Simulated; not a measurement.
# Bands by layer and vacuum level of monolayer T-PtSe2, part 4 of 4

Aim: the bands that angle-resolved photoemission would see on monolayer T-PtSe2, and the vacuum level.

What experiments report for this system:
- Work function, average local work function of 1H domains: 4.82 eV (STM I(z) spectroscopy; 1H domains in patterned 1H/1T monolayer on Pt(111); Local work function from STM I(z) spectra, averaged over small 1H domains in a patterned, Se-deficient 1H/1T film on Pt(111); free-standing 1H unstable.). “Intrinsically patterned two-dimensional materials for selective adsorption of molecules and nanoclusters”, 2020, arxiv:2004.02433.
- Band energy, conduction band minimum above the Fermi level, 1 ML: 0.24 eV (scanning tunnelling spectroscopy; MBE-grown monolayer islands on bilayer graphene; relative to Fermi level, set by substrate work function and charge transfer from graphene; average over islands). “Atomic-layer controlled THz Spintronic emission from Epitaxially grown Two dimensional PtSe2/ferromagnet heterostructures”, 2023, arxiv:2305.06895.
- Band energy, valence band maximum of the first layer, energy below the Fermi level: 1.47 eV (scanning tunnelling spectroscopy; MBE-grown first layer on HOPG; 77 K; Relative to the Fermi level, which depends on substrate and doping; not an intrinsic band energy). “Precise Layer-Dependent Electronic Structure of MBE-Grown PtSe2”, 2021, arxiv:2105.03334.

DFT, PBE, plane-wave PAW, default files, scalar-relativistic (the session's first sound run).

So far, gap on the k-mesh (eV): step 3 (relaxing the atoms, PBE) 1.66; step 4 (bands by layer, PBE) 1.40; step 5 (with spin–orbit coupling, PBE spin-orbit) 1.22; step 6 (with LDA) 1.33.

## Step 7: Constant-energy maps

This step: DFT, PBE, plane-wave PAW, default files, scalar-relativistic.

Analysers record intensity over the zone at fixed energy, so the same weights are taken on a square grid of wave vectors.

Input file input.yaml:

```yaml
crystal:
  lattice:
    - [3.7240000002, 0.0, 0.0]
    - [-1.8620000001, 3.2250786038, 0.0]
    - [0.0, 0.0, 17.531]
  atoms:
    - { symbol: Se, position: [0.3333333333, 0.6666666667, 0.5748669737] }
    - { symbol: Pt, position: [0.0, 0.0, 0.5] }
    - { symbol: Se, position: [0.6666666667, 0.3333333333, 0.4251330263] }
kpoints:
  mp_grid: { grid: [12, 12, 1] }
scf:
  occupations: { method: fermi_dirac, width: 0.02 }
  n_extra_bands: 8
hamiltonian:
  xc: pbe
  pseudopotentials: { kind: paw }
output:
  forces: true
  write_potential: true
  volumetric_format: []
  eigenstates:
    kpoints:
      - [0.2840268, -0.2620644, 0.0]
      - [0.3735235, -0.3068127, 0.0]
      - [0.4630201, -0.351561, 0.0]
      - [-0.4474832, -0.3963093, 0.0]
      - [-0.3579866, -0.4410577, 0.0]
      - [-0.2684899, -0.485806, 0.0]
      # [... 73 more points ...]
      - [-0.0894966, 0.0447483, 0.0]
      - [0.0, 0.0, 0.0]
    e_range: [-3.0, 1.5]
    unfold:
      supercell_matrix: [[1, 0, 0], [0, 1, 0], [0, 0, 1]]
      layers:
        axis: 3
        edges: [0.199646, 0.399293, 0.413553, 0.586447, 0.600707, 0.800354]
```

On the command line:

```
$ dft run input.yaml --threads 2 --pin off --max-ram 4096MiB --backend cpu --events-out ev --progress --plain --runs-dir out
```

Numbers of over 12 decimals in the logs are rounded to 6 here.

The log of the run:

```text
[...]
Crystal: 3 atoms, lattice volume = 210.551 Å³
Basis set: ecut = 420 eV, 4127 PW (Γ), exchange–correlation on 50×50×240 points (8 copies of the dense FFT grid, shifted against one another)
Bands: 33, of which v1, the nominal top of the filled ones, is band 25 counted from 1 (24 counted from 0)
Symmetry: 12 space group operations
[...]
k-points: 19 of 144
[...]
SCF iter   1: F=—  HF=-23462.356594 eV  |F-HF|=—  |Δ(HF+E_count)|=         —  Δρ=1.74e-3  dr2=6.78e-3  ethr=1.77e-3  ⟨swp⟩=8.2  Hψ=2966  notcnv=0  defer=1
[...]
SCF iter   7: F=-23462.356059 eV  HF=-23462.356059 eV  |F-HF|=4.24e-9  |Δ(HF+E_count)|=   4.66e-8  Δρ=1.60e-6  dr2=7.38e-9  ethr=2.00e-10  ⟨swp⟩=18.1  Hψ=4956  notcnv=0
SCF 1 converged in 7 iterations: F = -23462.356059 eV  dr2 = 7.38e-9
[...]
SCF converged after 7 iterations
Free energy (F): -23462.356059 eV
[...]
Internal energy: -23462.356059 eV  (E = F + TS)
E sigma→0 (E₀):  -23462.356059 eV
Fermi energy:    0.178549 eV
[...]
--- Forces (eV/Å), atoms counted from 1 ---
  atom   1  Se    -0.00000000     0.00000000     0.10331608
  atom   2  Pt     0.00000000     0.00000000     0.00000000
  atom   3  Se    -0.00000000    -0.00000000    -0.10331608
  max |Σ_I F_I| component: 2.78e-17 eV/Å
--- Band table (eV; the first three rows and the last of 19) ---
  k-point 0: bands = [... 21 lower, -1.7661, -1.1366, -0.5304, -0.5304, 2.4523, 2.4523, 3.9928, 4.7609, ... 4 higher]
  k-point 1: bands = [... 21 lower, -2.0157, -1.0058, -0.5774, -0.5273, 1.9580, 2.3392, 4.2476, 4.9069, ... 4 higher]
  k-point 2: bands = [... 21 lower, -2.4726, -0.7576, -0.6998, -0.6001, 1.1327, 2.1352, 4.7822, 5.1903, ... 4 higher]
  k-point 18: bands = [... 21 lower, -3.0381, -2.7665, -1.4902, -1.4902, 1.2813, 1.2813, 5.5774, 7.6312, ... 4 higher]
```

Run time: 13 s. Hardware: 2 threads of Arm Neoverse V1, shared host; peak memory 0.57 GiB; 25 s of CPU time.

Numbers from this step:

| Property | Result |
| --- | --- |
| free energy | -23462.3561 eV |
| Fermi energy | 0.1785 eV |
| gap on the k-mesh | 1.402 eV |
| ionisation potential, upper face | 5.693 eV |
| upper vacuum level less the lowest empty level (Kohn–Sham affinity) | 4.291 eV |
| ionisation potential, lower face | 5.693 eV |

A(k, E = -0.30 eV), top over kx and ky. Zero: valence-band maximum; centre [0, 0, 0]; axes [1, 0, 0], [0, 1, 0].

Ten even steps from '_' (0.011 eV⁻¹) to '@' (0.599 eV⁻¹):
```
##::______..::______::..______::##
==::--______________________--::==
==::--______________________--::==
##::______....______....______::##
==________==::++--++::==________==
--________++::++%%++::++________--
::______..##@@%%@@%%@@##..______::
______::==**@@##==##@@**==::______
______==..**@@==::==@@**..==______
______::==**@@##==##@@**==::______
::______..##@@%%@@%%@@##..______::
--________++::++%%++::++________--
==________==::++--++::==________==
##::______....______....______::##
==::--______________________--::==
==::--______________________--::==
##::______..::______::..______::##
```
Columns: kx (Å⁻¹) from -1.21 to 1.21; rows upwards: ky (Å⁻¹) from -1.21 to 1.21.

A(k, E = -0.80 eV), top over kx and ky. Zero: valence-band maximum; centre [0, 0, 0]; axes [1, 0, 0], [0, 1, 0].

Ten even steps from '0' (0.034 eV⁻¹) to '9' (0.375 eV⁻¹):
```
73535003930053537
24025551015552042
24024550005542042
63345004840054336
59005015451050095
16008481118480061
05055600000655050
25405101210150452
45107102520170154
25405101210150452
05055600000655050
16008481118480061
59005015451050095
63345004840054336
24024550005542042
24025551015552042
73535003930053537
```
Columns: kx (Å⁻¹) from -1.21 to 1.21; rows upwards: ky (Å⁻¹) from -1.21 to 1.21.

Levels are drawn here with a half width of 0.15 eV, so heights of A(k,E) don't compare between steps with other widths.

In the map at -0.30 eV the intensity peaks 0.30 Å⁻¹ from the map's centre (the map runs past the first zone), and 33 % of the points pass 30 % of that peak; the grid step of 0.15 Å⁻¹ is coarse against sharp contours.

## Step 8: Results

| Property | Result |
| --- | --- |
| ionisation potential | 5.69 eV |
| electron affinity (Kohn–Sham) | 4.31 eV |

In words: The valence top of monolayer T-PtSe2 lies 5.69 eV below the vacuum and the lowest empty level 4.31 eV without spin–orbit coupling (5.50 and 4.29 eV with it). The gap on the path is indirect, from a point between K and Γ to a point between Γ and M; with spin–orbit coupling it is indirect, from Γ to a point between Γ and M, 1.20 eV. At 1486.7 eV the valence spectrum has its highest listed peaks within 13 eV at 1.2 eV (Pt 5d), 2.2 eV (Pt 5d), 3.5 eV (Pt 5d), 4.8 eV (Pt 5d) and 12.3 eV (Se 4s). The shell named is the one with most of the intensity, cross sections included, not always the one with most states there. With spin-orbit coupling on, the ionisation potential moves from 5.69 to 5.50 eV. With LDA, the ionisation potential moves from 5.69 to 5.93 eV. No difference from the measured values is worked out, since they weren't matched one to one with these outputs. The in-plane lattice is the parent's, not this functional's own, and band edges are sensitive to such strain. Where the k-mesh misses a band edge that the path finds, ionisation potential and affinity are moved to the path's edges (steps: bands, soc and lda). The affinity uses the Kohn–Sham gap, which is too small, so the true affinity is lower and the true ionisation potential usually higher.

[Logs are printed without paths, hosts, clocks, repeated set-up lines and the standing remarks that a program may print on its own settings, such as how far it seeks lower states.]

[Hosts, paths, dates, database ids (printed as entryN), source tags and the programs' standing remarks are cut or masked in the printed files.]

[Maps of the electrostatic potential energy from the program leave out the sawtooth potential of an applied field or a dipole correction, so their vacuum need not be flat; work functions include it.]
